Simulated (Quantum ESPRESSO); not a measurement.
# Angle-resolved view of monolayer H-MoSe2, part 3 of 11

Aim: the bands that angle-resolved photoemission would see on monolayer H-MoSe2, and the vacuum level.

From the literature, measured:
- Band energy, valence band maximum at K minus that at Gamma: 0.44 eV (micro-ARPES; exfoliated monolayer, graphene cap, graphite support; 110 K; Monolayer on graphite with graphene cap; analyzer energy resolution about 50 meV). “Determination of band offsets, hybridization, and exciton binding in 2D semiconductor heterostructures”, 2017, pmc:5298850.
- Spin–orbit splitting, valence band splitting at K: 180 meV (ARPES (earlier work); monolayer MoSe2; rounded literature value quoted for comparison). Quoted in “Electronic Structure, Surface Doping, and Optical Response in Epitaxial WSe2 Thin Films”, 2016, arxiv:1603.06308.
- Spin–orbit splitting, A-B splitting at K, earlier experiment: 180 meV (angle-resolved photoemission and absorption; quoted from earlier work; literature value quoted for comparison, from another sample; combines photoemission and absorption). Quoted in “Anomalous valley polarization in monolayer MoSe2”, 2015, arxiv:1503.08631.

Quantum ESPRESSO 7.5; DFT, PBE, plane waves, ultrasoft GBRV pseudopotentials, scalar-relativistic (the session's first sound run).

So far, gap on the k-mesh (eV): step 2 (the crystal that the slab is cut from: self-consistent run) 0.884.

The database entry behind the starting cell has ideal inner coordinates that were not refined, so it need not match the best structure at ambient conditions.

## (4) Projected DOS and spectra

projwfc.x splits the states by atom and shell, which the spectra need, since each shell has its own cross section.

Contents of projwfc.in:

```
&projwfc
  prefix = 'pes'
  outdir = './tmp'
  filpdos = 'pes'
  ngauss = 0
  degauss = 0.00735
  DeltaE = 0.05
  Emin = -18.88
  Emax = 23.12
/
```

Command:

```console
$ OMP_NUM_THREADS=1 mpirun -n 8 projwfc.x -nk 8 -in projwfc.in > projwfc.out
```

Log:

```text
[banner, memory and clock lines left out]
Program PROJWFC v.7.5 starts

          URL

     ./tmp/pes.save/

     IMPORTANT: XC functional enforced from input :
     Exchange-correlation= PBE
                           (   1   4   3   4   0   0   0)
     Any further DFT definition will be discarded
     Please, verify this is what you really want

     G-vector sticks info

     Gaussian broadening (read from input): ngauss,degauss=   0    0.007350

     Calling projwave ....

  Problem Sizes
  natomwfc =           42
  nbnd     =           38
  nkstot   =           57
  npwx     =         3517
  nkb      =          108

     Atomic states used for projection
     (read from pseudopotential files):

     state #   1: atom   1 (Mo ), wfc  1 (l=0 m= 1)
     state #   2: atom   1 (Mo ), wfc  2 (l=1 m= 1)
     state #   3: atom   1 (Mo ), wfc  2 (l=1 m= 2)
     state #   4: atom   1 (Mo ), wfc  2 (l=1 m= 3)
     state #   5: atom   1 (Mo ), wfc  3 (l=2 m= 1)
     state #   6: atom   1 (Mo ), wfc  3 (l=2 m= 2)
     state #   7: atom   1 (Mo ), wfc  3 (l=2 m= 3)
     state #   8: atom   1 (Mo ), wfc  3 (l=2 m= 4)
     state #   9: atom   1 (Mo ), wfc  3 (l=2 m= 5)
     state #  10: atom   1 (Mo ), wfc  4 (l=0 m= 1)
     state #  11: atom   1 (Mo ), wfc  5 (l=1 m= 1)
     state #  12: atom   1 (Mo ), wfc  5 (l=1 m= 2)
     state #  13: atom   1 (Mo ), wfc  5 (l=1 m= 3)
     state #  14: atom   2 (Mo ), wfc  1 (l=0 m= 1)
     state #  15: atom   2 (Mo ), wfc  2 (l=1 m= 1)
     state #  16: atom   2 (Mo ), wfc  2 (l=1 m= 2)
     state #  17: atom   2 (Mo ), wfc  2 (l=1 m= 3)
     state #  18: atom   2 (Mo ), wfc  3 (l=2 m= 1)
     state #  19: atom   2 (Mo ), wfc  3 (l=2 m= 2)
     state #  20: atom   2 (Mo ), wfc  3 (l=2 m= 3)
     state #  21: atom   2 (Mo ), wfc  3 (l=2 m= 4)
     state #  22: atom   2 (Mo ), wfc  3 (l=2 m= 5)
     state #  23: atom   2 (Mo ), wfc  4 (l=0 m= 1)
     state #  24: atom   2 (Mo ), wfc  5 (l=1 m= 1)
     state #  25: atom   2 (Mo ), wfc  5 (l=1 m= 2)
     state #  26: atom   2 (Mo ), wfc  5 (l=1 m= 3)
     state #  27: atom   3 (Se ), wfc  1 (l=0 m= 1)
     state #  28: atom   3 (Se ), wfc  2 (l=1 m= 1)
     state #  29: atom   3 (Se ), wfc  2 (l=1 m= 2)
     state #  30: atom   3 (Se ), wfc  2 (l=1 m= 3)
     state #  31: atom   4 (Se ), wfc  1 (l=0 m= 1)
     state #  32: atom   4 (Se ), wfc  2 (l=1 m= 1)
     state #  33: atom   4 (Se ), wfc  2 (l=1 m= 2)
     state #  34: atom   4 (Se ), wfc  2 (l=1 m= 3)
     state #  35: atom   5 (Se ), wfc  1 (l=0 m= 1)
     state #  36: atom   5 (Se ), wfc  2 (l=1 m= 1)
     state #  37: atom   5 (Se ), wfc  2 (l=1 m= 2)
     state #  38: atom   5 (Se ), wfc  2 (l=1 m= 3)
     state #  39: atom   6 (Se ), wfc  1 (l=0 m= 1)
     state #  40: atom   6 (Se ), wfc  2 (l=1 m= 1)
     state #  41: atom   6 (Se ), wfc  2 (l=1 m= 2)
     state #  42: atom   6 (Se ), wfc  2 (l=1 m= 3)

 k =   0.0000000000  0.0000000000  0.0000000000
==== e(   1) =   -50.54829 eV ====
     psi = 0.482*[#   1]+0.482*[#  14]+0.006*[#  28]+0.006*[#  32]+0.006*[#  36]
          +0.006*[#  40]+0.004*[#  10]+0.004*[#  23]
    |psi|^2 = 1.000
==== e(   2) =   -50.54828 eV ====
     psi = 0.483*[#   1]+0.483*[#  14]+0.005*[#  10]+0.005*[#  23]+0.005*[#  28]
          +0.005*[#  32]+0.005*[#  36]+0.005*[#  40]
    |psi|^2 = 1.000
==== e(   3) =   -24.71955 eV ====
     psi = 0.489*[#   2]+0.489*[#  15]+0.004*[#  11]+0.004*[#  24]+0.002*[#  27]
          +0.002*[#  28]+0.002*[#  31]+0.002*[#  32]+0.002*[#  35]+0.002*[#  36]
          +0.002*[#  39]+0.002*[#  40]
    |psi|^2 = 1.000
==== e(   4) =   -24.71947 eV ====
     psi = 0.488*[#   2]+0.488*[#  15]+0.004*[#  11]+0.004*[#  24]+0.002*[#  28]
          +0.002*[#  32]+0.002*[#  36]+0.002*[#  40]+0.002*[#  27]+0.002*[#  31]
          +0.002*[#  35]+0.002*[#  39]
    |psi|^2 = 1.000
==== e(   5) =   -24.54634 eV ====
     psi = 0.245*[#   3]+0.245*[#   4]+0.245*[#  16]+0.245*[#  17]+0.004*[#  12]
          +0.004*[#  13]+0.004*[#  25]+0.004*[#  26]
    |psi|^2 = 1.000
==== e(   6) =   -24.54634 eV ====
     psi = 0.245*[#   3]+0.245*[#   4]+0.245*[#  16]+0.245*[#  17]+0.004*[#  12]
          +0.004*[#  13]+0.004*[#  25]+0.004*[#  26]
    |psi|^2 = 1.000
==== e(   7) =   -24.54632 eV ====
     psi = 0.245*[#   3]+0.245*[#   4]+0.245*[#  16]+0.245*[#  17]+0.004*[#  12]
          +0.004*[#  13]+0.004*[#  25]+0.004*[#  26]
    |psi|^2 = 1.000
==== e(   8) =   -24.54632 eV ====
     psi = 0.245*[#   3]+0.245*[#   4]+0.245*[#  16]+0.245*[#  17]+0.004*[#  12]
          +0.004*[#  13]+0.004*[#  25]+0.004*[#  26]
    |psi|^2 = 1.000
==== e(   9) =    -4.32305 eV ====
     psi = 0.197*[#  10]+0.197*[#  23]+0.147*[#  27]+0.147*[#  31]+0.147*[#  35]
          +0.147*[#  39]+0.006*[#   1]+0.006*[#  14]+0.001*[#   5]+0.001*[#  18]

    |psi|^2 = 0.999
==== e(  10) =    -4.09132 eV ====
     psi = 0.186*[#  10]+0.186*[#  23]+0.147*[#  27]+0.147*[#  31]+0.147*[#  35]
          +0.147*[#  39]+0.007*[#   1]+0.007*[#  14]+0.006*[#  28]+0.006*[#  32]
          +0.006*[#  36]+0.006*[#  40]
    |psi|^2 = 0.999
==== e(  11) =    -3.21130 eV ====
     psi = 0.223*[#  11]+0.223*[#  24]+0.135*[#  27]+0.135*[#  31]+0.135*[#  35]
          +0.135*[#  39]+0.007*[#   2]+0.007*[#  15]
    |psi|^2 = 0.999
==== e(  12) =    -2.84079 eV ====
     psi = 0.204*[#  11]+0.204*[#  24]+0.144*[#  27]+0.144*[#  31]+0.144*[#  35]
          +0.144*[#  39]+0.008*[#   2]+0.008*[#  15]
    |psi|^2 = 1.000
==== e(  13) =     4.10080 eV ====
     psi = 0.169*[#  28]+0.169*[#  32]+0.169*[#  36]+0.169*[#  40]+0.103*[#   5]
          +0.103*[#  18]+0.022*[#  10]+0.022*[#  23]+0.011*[#  27]+0.011*[#  31]
          +0.011*[#  35]+0.011*[#  39]+0.010*[#   1]+0.010*[#  14]
    |psi|^2 = 0.992
==== e(  14) =     5.11645 eV ====
     psi = 0.173*[#   5]+0.173*[#  18]+0.121*[#  28]+0.121*[#  32]+0.121*[#  36]
          +0.121*[#  40]+0.024*[#  10]+0.024*[#  23]+0.023*[#  27]+0.023*[#  31]
          +0.023*[#  35]+0.023*[#  39]+0.009*[#   1]+0.009*[#  14]
    |psi|^2 = 0.987
==== e(  15) =     7.45342 eV ====
     psi = 0.238*[#  28]+0.238*[#  32]+0.238*[#  36]+0.238*[#  40]+0.010*[#  11]
          +0.010*[#  24]+0.004*[#  27]+0.004*[#  31]+0.004*[#  35]+0.004*[#  39]
          +0.003*[#   2]+0.003*[#  15]
    |psi|^2 = 0.997
==== e(  16) =     7.82597 eV ====
     psi = 0.173*[#   8]+0.173*[#   9]+0.173*[#  21]+0.173*[#  22]+0.037*[#  29]
          +0.037*[#  30]+0.037*[#  33]+0.037*[#  34]+0.037*[#  37]+0.037*[#  38]
          +0.037*[#  41]+0.037*[#  42]
    |psi|^2 = 0.992
[...]
+0.037*[#  30]+0.037*[#  33]+0.037*[#  34]+0.037*[#  37]+0.037*[#  38]
          +0.037*[#  41]+0.037*[#  42]
[...]
+0.043*[#  30]+0.043*[#  33]+0.043*[#  34]+0.043*[#  37]+0.043*[#  38]
          +0.043*[#  41]+0.043*[#  42]
[...]
+0.043*[#  30]+0.043*[#  33]+0.043*[#  34]+0.043*[#  37]+0.043*[#  38]
          +0.043*[#  41]+0.043*[#  42]
[...]
+0.060*[#  40]+0.002*[#  10]+0.002*[#  23]
[...]
+0.004*[#  15]+0.001*[#  27]+0.001*[#  31]+0.001*[#  35]+0.001*[#  39]

[...]
+0.005*[#  10]+0.005*[#  23]+0.002*[#   1]+0.002*[#  14]
[...]
+0.079*[#  41]+0.079*[#  42]
[...]
+0.079*[#  41]+0.079*[#  42]
[...]
+0.080*[#  41]+0.080*[#  42]
[...]
+0.080*[#  41]+0.080*[#  42]
[...]
+0.005*[#  26]
[...]
+0.005*[#  26]
[...]
+0.006*[#  26]
[...]
+0.006*[#  26]
[...]
+0.089*[#  39]
[...]
k =   0.0000000000  0.0000000000  0.0637209302
[...]
+0.006*[#  40]+0.005*[#  10]+0.005*[#  23]
[...]
+0.005*[#  32]+0.005*[#  36]+0.005*[#  40]
[...]
+0.004*[#  13]+0.004*[#  25]+0.004*[#  26]
[...]
+0.004*[#  13]+0.004*[#  25]+0.004*[#  26]
[...]
+0.004*[#  13]+0.004*[#  25]+0.004*[#  26]
[...]
+0.004*[#  13]+0.004*[#  25]+0.004*[#  26]
[...]
+0.001*[#  18]
[...]
+0.005*[#  28]+0.005*[#  32]+0.005*[#  36]+0.005*[#  40]
[...]
+0.013*[#  35]+0.013*[#  39]+0.010*[#   1]+0.010*[#  14]
[...]
+0.001*[#  24]
[...]
+0.001*[#  23]
[...]
+0.002*[#  11]+0.002*[#  24]+0.001*[#   2]+0.001*[#  15]
[...]
+0.004*[#  10]+0.004*[#  23]+0.002*[#   1]+0.002*[#  14]
[...]
+0.001*[#  22]
[...]
+0.001*[#  22]
[...]
+0.006*[#  26]
[...]
+0.006*[#  26]
[...]
k =   0.0000000000  0.0000000000 -0.1274418605
[...]
+0.005*[#  40]+0.005*[#  10]+0.005*[#  23]
[...]
+0.003*[#  28]+0.003*[#  32]+0.003*[#  36]+0.003*[#  40]
[...]
+0.003*[#  28]+0.003*[#  32]+0.003*[#  36]+0.003*[#  40]
[...]
+0.002*[#  24]
[...]
+0.002*[#  24]
[...]
+0.002*[#  23]
[...]
+0.002*[#  23]
[...]
k =   0.0000000000  0.0962250449  0.0000000000
[...]
+0.007*[#   1]+0.007*[#  14]+0.001*[#   5]+0.001*[#  18]
[...]
+0.004*[#  35]+0.004*[#  39]+0.002*[#   2]+0.002*[#  15]
[...]
+0.002*[#   8]+0.002*[#   9]+0.002*[#  21]+0.002*[#  22]
[...]
+0.003*[#  27]+0.003*[#  31]+0.003*[#  35]+0.003*[#  39]
[...]
+0.007*[#  37]+0.007*[#  38]+0.007*[#  41]+0.007*[#  42]
[...]
+0.001*[#  37]+0.001*[#  38]+0.001*[#  41]+0.001*[#  42]
[...]
+0.006*[#  37]+0.006*[#  38]+0.006*[#  41]+0.006*[#  42]
[...]
k =   0.0000000000  0.0962250449  0.0637209302
[...]
k =   0.0000000000  0.0962250449 -0.1274418605
[...]
k =   0.0000000000  0.1924500897  0.0000000000
[...]
k =   0.0000000000  0.1924500897  0.0637209302
[...]
+0.002*[#  13]+0.002*[#  25]+0.002*[#  26]
[...]
+0.040*[#  30]+0.040*[#  33]+0
[... cut ...]
*[#   9]
[...]
+0.001*[#  28]+0.001*[#  32]+0.001*[#  36]+0.001*[#  40]
[...]
+0.002*[#  31]+0.002*[#  35]+0.002*[#  39]
[...]
+0.002*[#  31]+0.002*[#  35]+0.002*[#  39]
[...]
+0.002*[#  23]+0.001*[#   5]+0.001*[#  18]
[...]
+0.002*[#  23]+0.001*[#   5]+0.001*[#  18]
[...]
+0.002*[#  20]
[...]
+0.002*[#  20]
[...]
+0.002*[#   8]+0.002*[#   9]+0.002*[#  21]+0.002*[#  22]
[...]
+0.002*[#   8]+0.002*[#   9]+0.002*[#  21]+0.002*[#  22]
[...]
k =   0.2500000000  0.5292377467  0.0000000000
[...]
+0.001*[#  26]
[...]
+0.001*[#  26]
[...]
+0.002*[#  36]+0.002*[#  40]
[...]
+0.003*[#  36]+0.003*[#  40]
[...]
+0.001*[#  31]+0.001*[#  35]+0.001*[#  39]
[...]
+0.002*[#  14]
[...]
+0.001*[#  31]+0.001*[#  35]+0.001*[#  39]
[...]
+0.002*[#  40]
[...]
+0.002*[#  16]+0.002*[#  17]
[...]
+0.001*[#  16]+0.001*[#  17]
[...]
+0.002*[#   5]+0.002*[#  18]
[...]
+0.002*[#  27]+0.002*[#  31]+0.002*[#  35]+0.002*[#  39]
[...]
+0.002*[#  16]+0.002*[#  17]
[...]
+0.004*[#  15]
[...]
+0.018*[#  35]+0.018*[#  39]
[...]
+0.014*[#  35]+0.014*[#  39]+0.002*[#   2]+0.002*[#  15]
    |psi|^2 = 0.996
==== e(  25) =     9.92745 eV ====
     psi = 0.168*[#   8]+0.168*[#   9]+0.168*[#  21]+0.168*[#  22]+0.042*[#   5]
[...]
+0.003*[#  28]+0.003*[#  32]+0.003*[#  36]+0.003*[#  40]
    |psi|^2 = 0.987
==== e(  26) =    10.09303 eV ====
     psi = 0.163*[#   8]+0.163*[#   9]+0.163*[#  21]+0.163*[#  22]+0.050*[#   5]
[...]
+0.002*[#  28]+0.002*[#  32]+0.002*[#  36]+0.002*[#  40]
    |psi|^2 = 0.992
==== e(  27) =    11.82889 eV ====
     psi = 0.348*[#   5]+0.348*[#  18]+0.027*[#   8]+0.027*[#   9]+0.027*[#  21]
[...]
|psi|^2 = 0.985
==== e(  28) =    11.92690 eV ====
     psi = 0.344*[#   5]+0.344*[#  18]+0.030*[#   8]+0.030*[#   9]+0.030*[#  21]
[...]
+0.001*[#  12]+0.001*[#  13]+0.001*[#  25]+0.001*[#  26]
    |psi|^2 = 0.988
==== e(  29) =    12.66485 eV ====
     psi = 0.125*[#   6]+0.125*[#   7]+0.125*[#  19]+0.125*[#  20]+0.048*[#  29]
[...]
+0.048*[#  41]+0.048*[#  42]
    |psi|^2 = 0.891
==== e(  30) =    13.05201 eV ====
     psi = 0.168*[#   8]+0.168*[#   9]+0.168*[#  21]+0.168*[#  22]+0.053*[#  28]
[...]
+0.007*[#   5]+0.007*[#  18]+0.003*[#  27]+0.003*[#  31]+0.003*[#  35]
          +0.003*[#  39]+0.003*[#  12]+0.003*[#  13]+0.003*[#  25]+0.003*[#  26]
          +0.002*[#  29]+0.002*[#  30]+0.002*[#  33]+0.002*[#  34]+0.002*[#  37]
          +0.002*[#  38]+0.002*[#  41]+0.002*[#  42]
    |psi|^2 = 0.962
==== e(  31) =    13.30307 eV ====
     psi = 0.166*[#   8]+0.166*[#   9]+0.166*[#  21]+0.166*[#  22]+0.062*[#  28]
          +0.062*[#  32]+0.062*[#  36]+0.062*[#  40]+0.007*[#  12]+0.007*[#  13]
          +0.007*[#  25]+0.007*[#  26]+0.002*[#   5]+0.002*[#  18]+0.002*[#  29]
          +0.002*[#  30]+0.002*[#  33]+0.002*[#  34]+0.002*[#  37]+0.002*[#  38]
          +0.002*[#  41]+0.002*[#  42]+0.002*[#  27]+0.002*[#  31]+0.002*[#  35]
          +0.002*[#  39]
    |psi|^2 = 0.978
==== e(  32) =    13.59111 eV ====
     psi = 0.131*[#   6]+0.131*[#   7]+0.131*[#  19]+0.131*[#  20]+0.051*[#  29]
          +0.051*[#  30]+0.051*[#  33]+0.051*[#  34]+0.051*[#  37]+0.051*[#  38]
```

Elapsed: 1.7 s, on 8 MPI ranks of Arm Neoverse V1, shared host.

This step gave:

* zero of energy: valence-band maximum
* gap from the DOS mesh: 0.884 eV
* share of occupied states in no projected shell: 0.006 of the occupied states in the window

Recipe: projected DOS times atomic cross section and asymmetry factor (unpolarised light, 90° from the beam), occupied states only, a Lorentzian width of 0.2 eV growing by 0 eV per eV of binding energy, and a resolution of 0.2 eV. Curves are cut 10 eV under the photon energy, above any shell that the free atom's threshold puts out of reach, or at the lower edge of the window: 11.2 eV at 21.2 eV, 16.8 eV at 100 eV, 16.8 eV at 1486.7 eV, 16.8 eV at 8047.8 eV and 16.8 eV at 9251.7 eV. Matrix elements of the solid and inelastic losses aren't modelled, nor non-dipole terms, which matter above 3 keV.

Share of each shell in the spectrum's area (%), by photon energy:

| shell | 21.2 eV | 100 eV | 1486.7 eV | 8047.8 eV | 9251.7 eV |
| --- | --- | --- | --- | --- | --- |
| Mo 5s | 0.0 | 1.5 | 0.8 | 2.1 | 2.2 |
| Mo 4d | 52.9 | 13.6 | 30.1 | 5.9 | 4.9 |
| Se 4s | 0.0 | 48.1 | 27.3 | 61.7 | 64.8 |
| Se 4p | 47.0 | 36.2 | 41.0 | 29.5 | 27.4 |

Cross sections used, in Mb an electron:

| shell | 21.2 eV | 100 eV | 1486.7 eV | 8047.8 eV | 9251.7 eV |
| --- | --- | --- | --- | --- | --- |
| Mo 5s | 0.022 | 0.014 | 2.2e-4 | 7.6e-6 | 5.6e-6 |
| Mo 4d | 5.0 | 0.021 | 8.4e-4 | 2.5e-6 | 1.5e-6 |
| Se 4s | - | 0.065 | 0.0011 | 3.3e-5 | 2.4e-5 |
| Se 4p | 2.0 | 0.027 | 6.9e-4 | 7.5e-6 | 4.9e-6 |

(Part 3 of 11 ends here.)

[Logs are printed without paths, hosts, clocks, repeated set-up lines and the standing remarks that a program may print on its own settings, such as how far it seeks lower states.]

[Hosts, paths, dates, database ids (printed as entryN), source tags and the programs' standing remarks are cut or masked in the printed files.]

[Maps of the electrostatic potential energy from the unnamed code leave out the sawtooth potential of an applied field or a dipole correction, so their vacuum need not be flat; work functions include it.]
